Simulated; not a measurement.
# Magnetic state of GdGeRh from several starts, part 2 of 2

Aim: find out whether GdGeRh carries moments, and which collinear order costs least.

Plane-wave spin-polarised DFT; first run at PBEsol with U = 6 eV on Gd f; each input names its own settings.

So far. Step 2 (Start 1: ferro ++++): The run ends ferromagnetic, with moments up to 7.08 μB. Step 3 (Run 2 (antiferro +−+−)): The run ends antiferromagnetic, with moments up to 7.08 μB, 0.267 meV an atom above the first run in free energy.

## (4) Order 3, typed as antiferro q=(1/2,0,0) +−+−+−+−

Level of this step: PBEsol with U = 6 eV on Gd f; plane-wave spin-polarised DFT, collinear, default PAW files, self-consistent single point.

Wavevectors q are in fractions of the reciprocal vectors of the first cell as typed.

This order needs a doubled cell of 24 atoms.

Contents of input.yaml:

```yaml
crystal:
  lattice:
    - [8.70785682, 0.0, 0.0]
    - [0.0, 7.4844926305, 0.0]
    - [0.0, 0.0, 7.0298558805]
  atoms:
    - { symbol: Gd, position: [0.0, 0.05629153, 0.49598461], spin: 7.0 }
    - { symbol: Gd, position: [0.5, 0.05629153, 0.49598461], spin: -7.0 }
    - { symbol: Gd, position: [0.0, 0.94370848, 0.99598461], spin: 7.0 }
    - { symbol: Gd, position: [0.5, 0.94370848, 0.99598461], spin: -7.0 }
    - { symbol: Gd, position: [0.25, 0.44369899, 0.50401828], spin: 7.0 }
    - { symbol: Gd, position: [0.75, 0.44369899, 0.50401828], spin: -7.0 }
    - { symbol: Gd, position: [0.25, 0.55630101, 0.00401828], spin: 7.0 }
    - { symbol: Gd, position: [0.75, 0.55630101, 0.00401828], spin: -7.0 }
    - { symbol: Ge, position: [0.0, 0.35282283, 0.7939836] }
    - { symbol: Ge, position: [0.5, 0.35282283, 0.7939836] }
    - { symbol: Ge, position: [0.0, 0.64717717, 0.2939836] }
    - { symbol: Ge, position: [0.5, 0.64717717, 0.2939836] }
    - { symbol: Ge, position: [0.25, 0.14716711, 0.20601681] }
    - { symbol: Ge, position: [0.75, 0.14716711, 0.20601681] }
    - { symbol: Ge, position: [0.25, 0.85283289, 0.70601681] }
    - { symbol: Ge, position: [0.75, 0.85283289, 0.70601681] }
    - { symbol: Rh, position: [0.0, 0.3198983, 0.1542733] }
    - { symbol: Rh, position: [0.5, 0.3198983, 0.1542733] }
    - { symbol: Rh, position: [0.0, 0.6801017, 0.6542733] }
    - { symbol: Rh, position: [0.5, 0.6801017, 0.6542733] }
    - { symbol: Rh, position: [0.25, 0.18009133, 0.84572269] }
    - { symbol: Rh, position: [0.75, 0.18009133, 0.84572269] }
    - { symbol: Rh, position: [0.25, 0.81990868, 0.34572269] }
    - { symbol: Rh, position: [0.75, 0.81990868, 0.34572269] }
magnetization:
  spin_polarized: true
kpoints:
  mp_grid: { grid: [4, 6, 6] }
hamiltonian:
  xc: pbesol
  hubbard: { sites: [{ species: Gd, l: f, u_eff: 6.0 }] }
scf:
  occupations: { method: fermi_dirac, width: 0.15 }
  lower_state_search: "off"
checkpoint:
  write: ground.run
  compress: false
  write_wavefunctions: false
  write_every: 100000
```

Started as:

```sh
dft run input.yaml --threads 8 --pin off --max-ram 16384MiB --backend cpu --events-out ev --progress --plain --runs-dir out
```

Numbers of over 12 decimals in the logs are rounded to 6 here.

The log of the run:

```text
[...]
Crystal: 24 atoms, lattice volume = 458.163 Å³
Basis set: ecut = 420 eV, 8995 PW (Γ)
Bands: 269, of which v1, the nominal top of the filled ones, is band 196 counted from 1 (195 counted from 0)
Symmetry: 4 space group operations
[...]
k-points: 56 of 144
[...]
Starting moments: Σ|m| = 56 μB on 8 of 24 sites
[...]
k-point 1 ↑: bands = [... 192 lower, 15.3685, 15.4834, 15.7205, 15.7958, 15.8149, 16.1374, 16.3117, 16.6782, ... 73 higher]
  k-point 2 ↑: bands = [... 192 lower, 15.1760, 15.3142, 15.9617, 15.9824, 16.0932, 16.2831, 16.4420, 16.4625, ... 73 higher]
  k-point 55 ↓: bands = [... 192 lower, 15.8005, 15.8005, 15.9249, 15.9249, 16.2609, 16.2609, 16.3408, 16.3408, ... 73 higher]
Occupation matrices written to <dir>
[key lines of the parts left out:]
SCF converged after 17 iterations (14 of them on 269 bands)
Magnetization: 0.0000 μB (196.0000 up, 196.0000 down)
Free energy (F): -158584.227449 eV
Fermi energy:    15.987732 eV
```

Wall time 7.7 min (8 threads of Arm Neoverse N1, shared host); peak memory 11 GiB.

Site moment by atom:

| atom | site moment (μB) |
| --- | --- |
| Gd1 | 7.08 |
| Gd2 | -7.08 |
| Gd3 | 7.08 |
| Gd4 | -7.08 |
| Gd5 | 7.08 |
| Gd6 | -7.08 |
| Gd7 | 7.08 |
| Gd8 | -7.08 |
| Ge9 | 0.00 |
| Ge10 | 0.00 |
| Ge11 | 0.00 |
| Ge12 | 0.00 |
| Ge13 | 0.00 |
| Ge14 | 0.00 |
| Ge15 | 0.00 |
| Ge16 | 0.00 |
| Rh17 | -0.01 |
| Rh18 | 0.01 |
| Rh19 | -0.01 |
| Rh20 | 0.01 |
| Rh21 | -0.01 |
| Rh22 | 0.01 |
| Rh23 | -0.01 |
| Rh24 | 0.01 |

The run ends antiferromagnetic, with moments up to 7.08 μB, 0.676 meV an atom below the first run in free energy.

## (5) Order 4, typed as antiferro q=(1/2,0,0) +−+−+−−+

The cell is doubled to 24 atoms to hold this order.

Edit input.yaml of step 4 so:

```diff
@@ -12,4 +12,4 @@
     - { symbol: Gd, position: [0.75, 0.44369899, 0.50401828], spin: -7.0 }
-    - { symbol: Gd, position: [0.25, 0.55630101, 0.00401828], spin: 7.0 }
-    - { symbol: Gd, position: [0.75, 0.55630101, 0.00401828], spin: -7.0 }
+    - { symbol: Gd, position: [0.25, 0.55630101, 0.00401828], spin: -7.0 }
+    - { symbol: Gd, position: [0.75, 0.55630101, 0.00401828], spin: 7.0 }
     - { symbol: Ge, position: [0.0, 0.35282283, 0.7939836] }
```

The log of the run:

```text
Gd: projections on atomic orbitals take those of the free atom [Kr 4d10] 4f7 5s2 5p6 5d1 6s2, of charge +0.00 (hamiltonian.pseudopotentials.projection_atoms); the dataset's partial waves leave at most 2.5e-4 of an orbital's norm unspanned inside its sphere
Ge: projections on atomic orbitals take those of the free atom [Ar] 3d10 4s2 4p2, of charge +0.00 (hamiltonian.pseudopotentials.projection_atoms); the dataset's partial waves leave at most 1.2e-6 of an orbital's norm unspanned inside its sphere
[...]
SCF iter  12: F=—  HF=-158584.208463 eV  |F-HF|=—  |Δ(HF+E_count)|=   8.57e-5  Δρ=2.35e-5 (↑2.35e-5 ↓2.35e-5)  dr2=2.13e-5  dr2_m=2.19e-7  M=0.000 μB ∫|m|=58.288 μB  β_m=0.82  ethr=1.16e-7  ⟨swp⟩=2.1  Hψ=17037  notcnv=0  defer=595
SCF iter  13: F=—  HF=-158584.208964 eV  |F-HF|=—  |Δ(HF+E_count)|=   5.01e-4  Δρ=6.40e-6 (↑6.40e-6 ↓6.40e-6)  dr2=1.41e-6  dr2_m=1.55e-8  M=0.000 μB ∫|m|=58.288 μB  β_m=0.77  ethr=5.44e-9  ⟨swp⟩=2.0  Hψ=24452  notcnv=0  defer=595
SCF iter  14: F=—  HF=-158584.208964 eV  |F-HF|=—  |Δ(HF+E_count)|=   4.04e-7  Δρ=3.30e-6 (↑3.30e-6 ↓3.30e-6)  dr2=2.45e-7  dr2_m=3.98e-9  M=0.000 μB ∫|m|=58.288 μB  β_m=0.70  ethr=3.59e-10  ⟨swp⟩=2.0  Hψ=24154  notcnv=0  defer=595
```

It took 8.9 min on 8 threads; peak memory 11 GiB.

Residual by cycle:

cycle, log10 residual and a bar from the least value:
```
        1        3.1 ##############################
        2        1.7 ##########################
        3        1.0 ########################
        5       -0.2 ####################
        6       -0.4 ###################
        7       -1.3 ################
        8       -1.9 ##############
        9       -2.8 ############
       10       -3.3 ##########
       12       -4.7 ######
       13       -5.9 ##
       14       -6.6
```

The run was cut off at its time limit.

After 14 cycles the residual stands at 2.4e-7.

## (6) Order 5, typed as antiferro q=(0,0,1/2) +−+−−++−

The cell is doubled to 24 atoms to hold this order.

This run holds the same structure in another cell (a 8.708 → 4.354 Å, c 7.030 → 14.060 Å).

Contents of input.yaml:

```yaml
crystal:
  lattice:
    - [4.35392841, 0.0, 0.0]
    - [0.0, 7.4844926305, 0.0]
    - [0.0, 0.0, 14.059711761]
  atoms:
    - { symbol: Gd, position: [0.0, 0.05629153, 0.247992305], spin: 7.0 }
    - { symbol: Gd, position: [0.0, 0.05629153, 0.747992305], spin: -7.0 }
    - { symbol: Gd, position: [0.0, 0.94370848, 0.497992305], spin: 7.0 }
    - { symbol: Gd, position: [0.0, 0.94370848, 0.997992305], spin: -7.0 }
    - { symbol: Gd, position: [0.5, 0.44369899, 0.25200914], spin: -7.0 }
    - { symbol: Gd, position: [0.5, 0.44369899, 0.75200914], spin: 7.0 }
    - { symbol: Gd, position: [0.5, 0.55630101, 0.00200914], spin: 7.0 }
    - { symbol: Gd, position: [0.5, 0.55630101, 0.50200914], spin: -7.0 }
    - { symbol: Ge, position: [0.0, 0.35282283, 0.3969918] }
    - { symbol: Ge, position: [0.0, 0.35282283, 0.8969918] }
    - { symbol: Ge, position: [0.0, 0.64717717, 0.1469918] }
    - { symbol: Ge, position: [0.0, 0.64717717, 0.6469918] }
    - { symbol: Ge, position: [0.5, 0.14716711, 0.103008405] }
    - { symbol: Ge, position: [0.5, 0.14716711, 0.603008405] }
    - { symbol: Ge, position: [0.5, 0.85283289, 0.353008405] }
    - { symbol: Ge, position: [0.5, 0.85283289, 0.853008405] }
    - { symbol: Rh, position: [0.0, 0.3198983, 0.07713665] }
    - { symbol: Rh, position: [0.0, 0.3198983, 0.57713665] }
    - { symbol: Rh, position: [0.0, 0.6801017, 0.32713665] }
    - { symbol: Rh, position: [0.0, 0.6801017, 0.82713665] }
    - { symbol: Rh, position: [0.5, 0.18009133, 0.422861345] }
    - { symbol: Rh, position: [0.5, 0.18009133, 0.922861345] }
    - { symbol: Rh, position: [0.5, 0.81990868, 0.172861345] }
    - { symbol: Rh, position: [0.5, 0.81990868, 0.672861345] }
magnetization:
  spin_polarized: true
kpoints:
  mp_grid: { grid: [8, 6, 3] }
hamiltonian:
  xc: pbesol
  hubbard: { sites: [{ species: Gd, l: f, u_eff: 6.0 }] }
scf:
  occupations: { method: fermi_dirac, width: 0.15 }
  lower_state_search: "off"
checkpoint:
  write: ground.run
  compress: false
  write_wavefunctions: false
  write_every: 100000
```

The log of the run:

```text
[...]
preconditioner: auto → Kerker (q_TF=auto, 2.658 Å⁻¹)  [metal: Δε(μ)=0.003 eV  Ē_g=15.719 eV  σ=0.150 eV  W_gap=0.00  n_scr=138 (ndim 8)  ℏωp=30.6 eV  f_vac=0.000  D(μ)=13.41/eV (n_scr^D=100)]
spin=Collinear: Kerker preconditioning applied to the charge; magnetization (m = ρ↑ − ρ↓) channel mixes plain (no charge-response kernel on spin).
[key lines of the parts left out:]
SCF converged after 15 iterations
Magnetization: 0.0000 μB (196.0000 up, 196.0000 down)
Free energy (F): -158584.193814 eV
Fermi energy:    15.989881 eV
```

Wall time 8.9 min (8 threads); peak memory 10 GiB.

The run was cut off at the time limit after its SCF loop had closed; no result of it is taken.

## (7) Energies of the orders

Lowest of the starts tried; no proof of the ground state. Ranking, by row:

| typed order | final state | order kept | energy over the lowest (meV an atom) | energy (meV a magnetic atom) | largest moment (μB) | net moment (μB a cell) | atoms |
| --- | --- | --- | --- | --- | --- | --- | --- |
| antiferro q=(1/2,0,0) +-+-+-+- | antiferromagnetic | yes | 0 | 0 | 7.084 | 0 | 24 |
| ferro ++++ | ferromagnetic | yes | 0.676 | 2.027 | 7.083 | 28.78 | 12 |
| antiferro +-+- | antiferromagnetic | yes | 0.942 | 2.827 | 7.077 | 0 | 12 |

## (8) Summary of results

| Quantity | Value |
| --- | --- |
| lowest state found | antiferromagnetic (typed antiferro q=(1/2,0,0) +−+−+−+−) |
| largest site moment in that state | 7.08 μB |
| net moment a cell in that state | 0 μB |
| next state | ferromagnetic, 2.03 meV a magnetic atom higher |

In words: Of the runs that finished, the antiferromagnetic state from the start «antiferro q=(1/2,0,0) +−+−+−+−» lies lowest, with moments up to 7.08 μB, 2.0 meV a magnetic atom below the next, a ferromagnetic state. The moments on Gd change by no more than 1 % between the orders, so they keep their size. Not in the ranking, since the run did not finish: «antiferro q=(1/2,0,0) +−+−+−−+» and «antiferro q=(0,0,1/2) +−+−−++−». These are free energies at a smearing of 0.15 eV.

**Limits.** Only free energies at a smearing of 0.15 eV are compared; with states at the Fermi level the differences shift at zero width. Only the starts of this study were tried, which is no proof of the ground state: further patterns and wavevectors are not in the ranking. The cell is a computed entry of a database, at its computed volume; whether it is the phase that this substance takes at low temperature was not checked, so the results belong to this structure alone. The program's own search for lower states was off in the run that this rests on. The 4f shell is half filled, so it carries no orbital moment to first order.

[Logs and program files are shortened in this print: banners, set-up blocks, solver, clock and traceback lines can be left out without a mark of their own.]

[Logs are printed without paths, hosts, clocks, repeated set-up lines and the standing remarks that a program may print on its own settings, such as how far it seeks lower states.]

[Hosts, paths, dates, database ids (printed as entryN), source tags and the programs' standing remarks are cut or masked in the printed files.]

[Where a cell is said to come from a database of computed structures, the database is the Materials Project.]
